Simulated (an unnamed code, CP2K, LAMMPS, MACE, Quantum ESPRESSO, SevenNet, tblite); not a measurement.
**Bulk modulus of glassy 68SiO2-14MgO-11ZnO-7BaO (mol %) (75 atoms) across programs**

How stiff is glassy 68SiO2-14MgO-11ZnO-7BaO (mol %) (75 atoms) under an even change of volume, and do other programs and learned potentials give the same pressure and slope as plane waves?

Results are calculated, not measured.

## 1. Set-up

The cell holds 75 atoms (19 Si, 4 Mg, 3 Zn, 2 Ba and 47 O), with edges of 10.31, 10.31 and 10.31 Å. Recipe: 75 atoms (19 Si, 4 Mg, 3 Zn, 2 Ba, 47 O) placed at random at 2.81 g/cm³, melted at 4000 K for 10 ps at fixed volume with the Morse and Coulomb pair potential with partial charges (Pedone, Malavasi, Menziani, Cormack and Segre, J. Phys. Chem. B 110, 11780 (2006)). Quenched from 4000 K to 300 K at 25 K/ps and fixed volume, held 5 ps, then minimised at fixed cell. Then the atoms were relaxed with SevenNet 0 in the fixed cell.

Bonds by pair of elements; cutoffs follow the first minimum of g(r), held within bounds set by covalent radii, and pairs that aren't listed don't count as bonded:

```
pair A-B  cutoff (Å)  bonds  mean length (Å)  spread (Å)  shortest (Å)  B about A  A about B
    O-Si        2.08     76             1.65       0.028          1.59       1.62          4
    O-Mg        2.62     18             2.07       0.129          1.95      0.383        4.5
    O-Zn        2.48     10             1.94       0.074          1.81      0.213       3.33
    O-Ba        3.29     14             2.84       0.208          2.53      0.298          7
```

## 2. The reference input

Quantum ESPRESSO 7.5: Kohn-Sham DFT, PBE, SSSP efficiency 1.3.0 pseudopotentials, plane waves. Its input, pw.in, for the unchanged cell:

```
&control
  calculation = 'scf'
  pseudo_dir = './pseudo'
  outdir = './tmp'
  disk_io = 'none'
  tprnfor = .true.
  tstress = .true.
/
&system
  ibrav = 0
  nat = 75
  ntyp = 5
  ecutwfc = 60
  ecutrho = 480
  nosym = .true.
  occupations = 'smearing'
  smearing = 'fd'
  degauss = 0.003675
/
&electrons
  conv_thr = 3.8e-07
  electron_maxstep = 100
  mixing_beta = 0.4
  mixing_mode = 'plain'
  diagonalization = 'david'
/
ATOMIC_SPECIES
Si 28.085 Si.upf
Mg 24.305 Mg.upf
Zn 65.380 Zn.upf
Ba 137.327 Ba.upf
O 15.999 O.upf
CELL_PARAMETERS angstrom
10.30700 0.00000 0.00000
0.00000 10.30700 0.00000
0.00000 0.00000 10.30700
ATOMIC_POSITIONS crystal
Si 0.05558 0.37857 0.71195
Si 0.36266 0.72788 0.03763
Si 0.98080 0.60160 0.52489
Si 0.47779 0.14681 0.04817
[... 69 atom lines left out ...]
O 0.70001 0.11501 0.37275
O 0.33405 0.76403 0.88412
K_POINTS gamma
```

```console
$ OMP_NUM_THREADS=1 mpirun -np 2 pw.x -in pw.in > output.txt
```

Elapsed: 7.7 min, on 2 MPI ranks of Arm Neoverse V1, shared host; peak memory 3.2 GiB; 15 min of CPU time.

It converged with an r.m.s. force component of 0.047 eV/Å and a pressure of -1.9 GPa.

## 3. The levels

Every level solves the same cells as single points. CPU time is summed over a level's finished runs, on a host shared with the other runs, so it is rough; the force column is the median over cells of the r.m.s. difference of force components from the reference.

```
                level                       basis or training data  k-points  runs finished  CPU time  peak memory (GiB)  force difference (meV/Å)
              QE, PBE      plane waves, SSSP efficiency, 60/480 Ry         Γ         3 of 3    43 min                3.4                 reference
CP2K double zeta, PBE  DZVP-MOLOPT-SR, GTH-PBE potentials, 1200 Ry         Γ         3 of 3         -                  -                       127
      tblite GFN1-xTB   tight binding with its own dispersion term         Γ         3 of 3         -                  -                       494
    MACE MP-0b2 small           trained on PBE(+U) plane-wave data         -         3 of 3         -                  -                        59
           SevenNet 0           trained on PBE(+U) plane-wave data         -         3 of 3         -                  -                        44
```

The reference's own r.m.s. force component runs from 44 to 50 meV/Å over these cells. SevenNet 0 relaxed the atoms, so in the cells that it relaxed its own forces are small, and its entry isn't an independent test there.

## 4. Pressure against volume

The cell is scaled evenly, and at each volume SevenNet 0 relaxes the atoms again before the single points. The unchanged volume is 14.599 Å³ an atom. Pressures in GPa:

```
                level   -3 %      0   +3 %
              QE, PBE  -0.42  -1.90  -3.21
CP2K double zeta, PBE   0.13  -1.31  -2.61
      tblite GFN1-xTB  -9.29  -9.57  -9.85
    MACE MP-0b2 small  -0.28  -1.73  -3.07
           SevenNet 0  -0.31  -1.77  -3.12
```

Energy less that of the unchanged cell at the same level, in meV an atom:

```
                level    -3 %   +3 %
              QE, PBE   -2.81   6.33
CP2K double zeta, PBE   -4.02   7.87
      tblite GFN1-xTB  -32.86  32.94
    MACE MP-0b2 small   -3.14   6.78
           SevenNet 0   -2.94   6.62
```

## 5. Moduli

From the three volumes nearest the unchanged one: B from the slope of pressure against ln V and from the curvature of the energy, the pressure that the slope of the energy implies, and the volume change at which the printed pressure crosses zero (a dash if it doesn't within the range).

```
                level  B from pressures (GPa)  B from energies (GPa)  printed pressure (GPa)  pressure from energies (GPa)  zero pressure at (%)
              QE, PBE                    46.4                   42.9                   -1.90                         -1.67                     -
CP2K double zeta, PBE                    45.7                   46.9                   -1.31                         -2.18                  -2.7
      tblite GFN1-xTB                     9.4                    1.0                   -9.57                        -12.03                     -
    MACE MP-0b2 small                    46.4                   44.3                   -1.73                         -1.81                     -
           SevenNet 0                    46.7                   44.9                   -1.77                         -1.75                     -
```

As a check by hand on the reference: from -3 to +3 % the pressure falls by 2.79 GPa while ln V grows by 0.0600, a ratio of 46.4 GPa.

Gap between the highest filled and the lowest empty level on the runs' k-points, in eV:

```
                level  -3 %     0  +3 %
              QE, PBE  3.84  3.71  3.56
CP2K double zeta, PBE  3.90  3.77  3.61
```

## 6. Findings

The plane-wave reference (PBE) gives a bulk modulus of 46.4 GPa from its pressures, at a volume where its pressure is -1.90 GPa, and the pressure stays negative over the whole range. Other programs at PBE: CP2K double zeta, PBE 45.7 GPa (-2 %); its pressure lies +0.58 GPa from the reference's. Learned potentials: MACE MP-0b2 small 46.4 GPa (+0 %) and SevenNet 0 46.7 GPa (+1 %); their pressures lie +0.12 to +0.16 GPa from the reference's.

Tight binding: tblite GFN1-xTB 9.4 GPa (-80 %); its pressure lies -7.68 GPa from the reference's. The moduli are read at one volume but at unlike pressures, and a cell under tension is as a rule softer than one under compression. Moduli from the energies run from 1 to 47 GPa and part from those from pressures by as much as -90 % (tblite GFN1-xTB); they rest on small differences of energy, and for levels other than SevenNet 0 they hold the work of leftover forces. Printed pressure and the slope of the energy part noticeably for tblite GFN1-xTB; the atoms move along a path that isn't these levels' own, so their forces do work along it, and an error in the stress can't be told from that. The reference's gap falls as the cell grows, from 3.84 eV at -3 % to 3.56 eV at +3 %.

**Limits.** The atoms follow SevenNet 0, not each level's own minimum, so these moduli only approach relaxed ones and hang on that choice. Three points at finite strain give rough moduli, at the given volume rather than at zero pressure. Pressures at a fixed plane-wave cutoff or in a small atom-centred basis hold some basis error. The quench rate of 25 K/ps is many orders above laboratory rates, so the cell is likely richer in defects and strain than a real sample. The reference samples only Γ, in a cell whose shortest periodic width is 10 Å. Spin–orbit coupling is left out, which matters for the levels of the heavy elements. The reference isn't exact: its cutoffs and mesh weren't converged further here. Where levels are smeared, the DFT runs use Fermi–Dirac occupations at 580 K (0.05 eV), and energies are free energies.

[Logs are printed without paths, hosts, clocks, repeated set-up lines and the standing remarks that a program may print on its own settings, such as how far it seeks lower states.]

[Hosts, paths, dates, database ids (printed as entryN), source tags and the programs' standing remarks are cut or masked in the printed files.]
